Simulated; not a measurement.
# One crystal, many levels of theory: GeSe (Pnma), part 2 of 2

Wanted: a ladder of band gaps for GeSe (Pnma), from density functionals to G0W0.

Density functionals, hybrids and G0W0, plane waves, PAW. Known limits of the many-body steps: finite bands, screening cutoff and k mesh; no spin-orbit coupling in G0W0.

So far. Step 5 (G0W0@PBE, 2×4×4 mesh, 1159 empty bands, screening to …): Over 11 of 18 irreducible mesh points the G0W0 gap is 1.172 eV, direct, at k = Γ. The PBE gap of this run on the mesh is 0.735 eV. The two states that bound the G0W0 gap lie that far apart at the start, so the correction of the gap is 1.172 − 0.735 = +0.437 eV. Step 6 (G0W0@HSE06, 2×4×4 mesh, 1159 empty bands, screening to …): Over 10 of 18 irreducible mesh points the G0W0 gap is 1.373 eV, direct, at k = Γ.

The database entry behind the starting cell differs from later determinations by our own check (about 0.3 % short), so it need not match the best structure at ambient conditions.

In doubt: masses and optical values from hybrid runs of this build are listed as unsure (step 6), which bears on the screening that GW takes from such a start.

### 7. G0W0@PBEsol, 2×4×4 mesh, 1159 empty bands, screening to 200 eV

This step: G0W0 on PBEsol, plane waves, PAW.

input.yaml

```yaml
crystal:
  lattice:
    - [10.79, 0.0, 0.0]
    - [0.0, 3.82, 0.0]
    - [0.0, 0.0, 4.38]
  atoms:
    - { symbol: Ge, position: [0.121, 0.75, 0.894] }
    - { symbol: Ge, position: [0.621, 0.75, 0.606] }
    - { symbol: Ge, position: [0.379, 0.25, 0.394] }
    - { symbol: Ge, position: [0.879, 0.25, 0.106] }
    - { symbol: Se, position: [0.852, 0.75, 0.497] }
    - { symbol: Se, position: [0.352, 0.75, 0.003] }
    - { symbol: Se, position: [0.648, 0.25, 0.997] }
    - { symbol: Se, position: [0.148, 0.25, 0.503] }
kpoints:
  mp_grid: { grid: [2, 4, 4] }
hamiltonian:
  xc: pbesol
scf:
  occupations: { method: fixed }
gw:
  n_empty_bands: 1159
  ecut_chi: 200.0
  qp_bands: [v2, c2]
  qp_kpoints: band_edges
  screening: { model: contour_deformation }
```

The run is started by

```
$ dft run input.yaml --threads 3 --pin off --max-ram 64512MiB --backend cuda --events-out ev --progress --plain --runs-dir out --devices 1 --max-vram 24GiB  # rebuilt from the run's record
```

Numbers of over 12 decimals in the logs are rounded to 6 here.

Output:

```text
GPUs: using 1 of 1 available (devices: 1).
[...]
GPU FFT provider: cuFFT
GPU libraries: cuBLAS 13.8.1, cuFFT 12.4.0, cuSOLVER 12.3.2
Crystal: 8 atoms, lattice volume = 180.534 Å³
Basis set: ecut = 420 eV, 3547 PW (Γ)
Bands: 72, of which v1, the nominal top of the filled ones, is band 60 counted from 1 (59 counted from 0)
Symmetry: 8 space group operations
[...]
k-points: 18 of 32
[...]
1    62     10.2209    -9.4739    -3.8139   -13.3098  0.7693    10.2429    10.2429  root
[...]
15    59      7.1311   -15.5132     1.1556   -13.8607  0.7407     6.6278     6.6343  root
    15    60      7.1311   -15.5132     1.1556   -13.8607  0.7407     6.6278     6.6343  root
    15    61     10.1868    -9.3735    -3.7903   -13.1591  0.7669    10.1822    10.1822  root
    15    62     10.1868    -9.3735    -3.7903   -13.1591  0.7669    10.1822    10.1822  root
[key lines of the parts left out:]
SCF converged after 7 iterations
Free energy (F): -38712.670937 eV
Fermi energy:    8.662057 eV
```

It took 1.8 min on 1 × NVIDIA H100 80GB HBM3 (shared by 3 runs) with 3 threads of AMD EPYC 7R13 (Zen 3), shared host; peak memory 6.5 GiB.

Numbers from this step:

```
bands summed                                    : 1219
RPA ε∞ on this mesh (eigenvalues)               : 13.57, 14.55, 23.25
plane waves in the screening matrix             : 1167
G0W0 gap over the corrected points              : 1.160 eV
k of the valence top                            : 0, 0, 0
k of the conduction bottom                      : 0, 0, 0
starting gap on the mesh                        : 0.6815 eV
Z at the valence top                            : 0.7533
Z at the conduction bottom                      : 0.7714
least direct G0W0 gap over the corrected points : 1.160 eV
```

Over 11 of 18 irreducible mesh points the G0W0 gap is 1.160 eV, direct, at k = Γ. The PBEsol gap of this run on the mesh is 0.681 eV. The two states that bound the G0W0 gap lie that far apart at the start, so the correction of the gap is 1.160 − 0.681 = +0.479 eV. G0W0@PBEsol against G0W0@HSE06 with 1219 bands: 1.160 − 1.373 = −0.213 eV, with the same mesh, files and cutoffs, and both edges at the same k points.

### 8. Gap and time by level

Each gap is the least one over the points named; times are wall times on shared hosts, not benchmarks. A G0W0 time includes the run's own self-consistent start. Runs with listed points see these and the mesh alone, so an edge that moves elsewhere is missed. Rows marked * are further runs, not shown as steps, whose inputs differ from the G0W0 step on the same start in the columns given; solver thresholds can differ too.

```tsv
level	mesh	files, cutoff	bands summed, screening	points	gap (eV)	valence top	conduction bottom	least direct gap (eV)	time
LDA	2×6×6	soft_2 PAW, 420 eV	-	mesh and listed points	0.579	(0.000, 0.000, 0.333)	Γ	0.681	14 s
PBEsol	2×6×6	soft_2 PAW, 420 eV	-	mesh and listed points	0.578	(0.000, 0.000, 0.333)	Γ	0.680	12 s
PBE0	2×4×4	soft_2 PAW, 420 eV	-	mesh and listed points	1.712	(0.000, 0.000, 0.333)	Γ	1.897	50 s
G0W0@PBE*	2×4×4	soft_2 PAW, 420 eV	250, 60 eV	11 of 18 irreducible mesh points	0.975	Γ	Γ	0.975	12 s
G0W0@PBE*	2×4×4	soft_2 PAW, 420 eV	598, 120 eV	11 of 18 irreducible mesh points	1.107	Γ	Γ	1.107	24 s
G0W0@PBE	2×4×4	soft_2 PAW, 420 eV	1219, 200 eV	11 of 18 irreducible mesh points	1.172	Γ	Γ	1.172	63 s
G0W0@HSE06	2×4×4	soft_2 PAW, 420 eV	1219, 200 eV	10 of 18 irreducible mesh points	1.373	Γ	Γ	1.373	5.3 min
G0W0@PBEsol	2×4×4	soft_2 PAW, 420 eV	1219, 200 eV	11 of 18 irreducible mesh points	1.160	Γ	Γ	1.160	1.8 min
```

### 9. Summary of results

```yaml
lda_over_mesh_and_listed_points: 0.579 eV
pbesol_over_mesh_and_listed_points: 0.578 eV
pbe0_over_mesh_and_listed_points: 1.712 eV
g0w0_pbe_1219_bands_2x4x4_over_11_of_18_irreducible_mesh_points: 1.172 eV
g0w0_hse06_over_10_of_18_irreducible_mesh_points: 1.373 eV
g0w0_pbesol_over_11_of_18_irreducible_mesh_points: 1.160 eV
known_limits: finite bands, screening cutoff and k mesh; no spin-orbit coupling in G0W0
```

What this shows: The rows run from 0.578 eV (PBEsol) to 1.712 eV (PBE0). They differ in mesh, bands and screening cutoff of G0W0 and the points over which the gap was sought as well as in level, so only pairs that share these are like for like. PBEsol against LDA: 0.578 − 0.579 = −0.001 eV, with the same mesh, files and cutoff, and both edges at the same k points. G0W0@HSE06 against G0W0@PBE with 1219 bands: 1.373 − 1.172 = +0.201 eV, with the same mesh, files and cutoffs, and both edges at the same k points. G0W0@PBEsol against G0W0@HSE06 with 1219 bands: 1.160 − 1.373 = −0.213 eV, with the same mesh, files and cutoffs, and both edges at the same k points. G0W0@PBE (1219 bands, 2×4×4) moves the gap of its own start on the mesh by 1.172 − 0.735 = +0.437 eV, between the same two levels. No PBE run over points off the mesh is shown, so for G0W0@PBE (1219 bands, 2×4×4) the gap over the whole zone is not known. G0W0@HSE06 moves the gap of its own start on the mesh by 1.373 − 1.244 = +0.129 eV, between the same two levels. No HSE06 run over points off the mesh is shown, so for G0W0@HSE06 the gap over the whole zone is not known. G0W0@PBEsol moves the gap of its own start on the mesh by 1.160 − 0.681 = +0.479 eV, between the same two levels. Over mesh and listed points, PBEsol puts the valence top at k = (0.000, 0.000, 0.333), where no G0W0 correction was computed. The G0W0 gap over the whole zone is therefore not known from this run; at its settings it can only be equal to or under the 1.160 eV found, and no correction is carried over from another point. For the start itself the gap is 0.578 eV over mesh and listed points and 0.681 eV on the mesh of the G0W0 run, in runs that differ in mesh (2×6×6 and 2×4×4). For G0W0@PBE: from 250 bands and 60 eV to 1219 bands and 200 eV the gap moves by 1.172 − 0.975 = +0.197 eV (rung by rung 0.975, 1.107, 1.172 eV); bands and screening cutoff rise together, so their parts are not told apart. A line in one over the bands through the two highest rungs gives 1.172 + (1.172 − 1.107) × 598 / (1219 − 598) = 1.235 eV, and through the pair below 1.107 + (1.107 − 0.975) × 250 / (598 − 250) = 1.202 eV. From the gaps as printed the two differ by 0.033 eV, at the edge of the 0.030 eV asked, so no limit is taken and it is not known. The other G0W0 rows are shown at one basis each (1219 bands), so their distance from the limit is not known here. The G0W0 runs are scalar-relativistic. No pair of G0W0 runs that differ in the mesh alone is shown (2×4×4 is a supercell whose nearest images lie 15 Å apart), so the error from the mesh is not known here. G0W0@PBE runs of this series with other atomic data on the same mesh, not shown as steps, give 1.194 eV (hard PAW, 820 eV, 1778 bands, screening to 260 eV); where bands and cutoffs differ too, the part of the files is not isolated. Failed or unusable runs of this series, left out of the table: DDH-PBE0 (2×4×4 mesh, soft_2 PAW files) reached its time limit after 15 min.

[Paths, hosts, dates, memory and timing lines, banners, echoed tables and standing remarks are left out of the program output.]

[Logs are printed without paths, hosts, clocks, repeated set-up lines and the standing remarks that a program may print on its own settings, such as how far it seeks lower states.]

[Runs of the session that timed out or met a known fault of the program may be left out.]

[Cells called generated may have been cut or substituted from an entry of the Crystallography Open Database or the Materials Project.]

[Hosts, paths, dates, database ids (printed as entryN), source tags and the programs' standing remarks are cut or masked in the printed files.]

[Where an RPA ε∞ is given, it is that of the G0W0 mesh and is not shown converged in it. Names of k-points follow the symmetry that the program found, which can be lower than the space group named. Band edges on a path are those of the sampled points; other points can move an edge, and change direct to indirect where valleys lie close.]

[Hybrid gaps are those of their k-mesh and are not shown converged in it.]
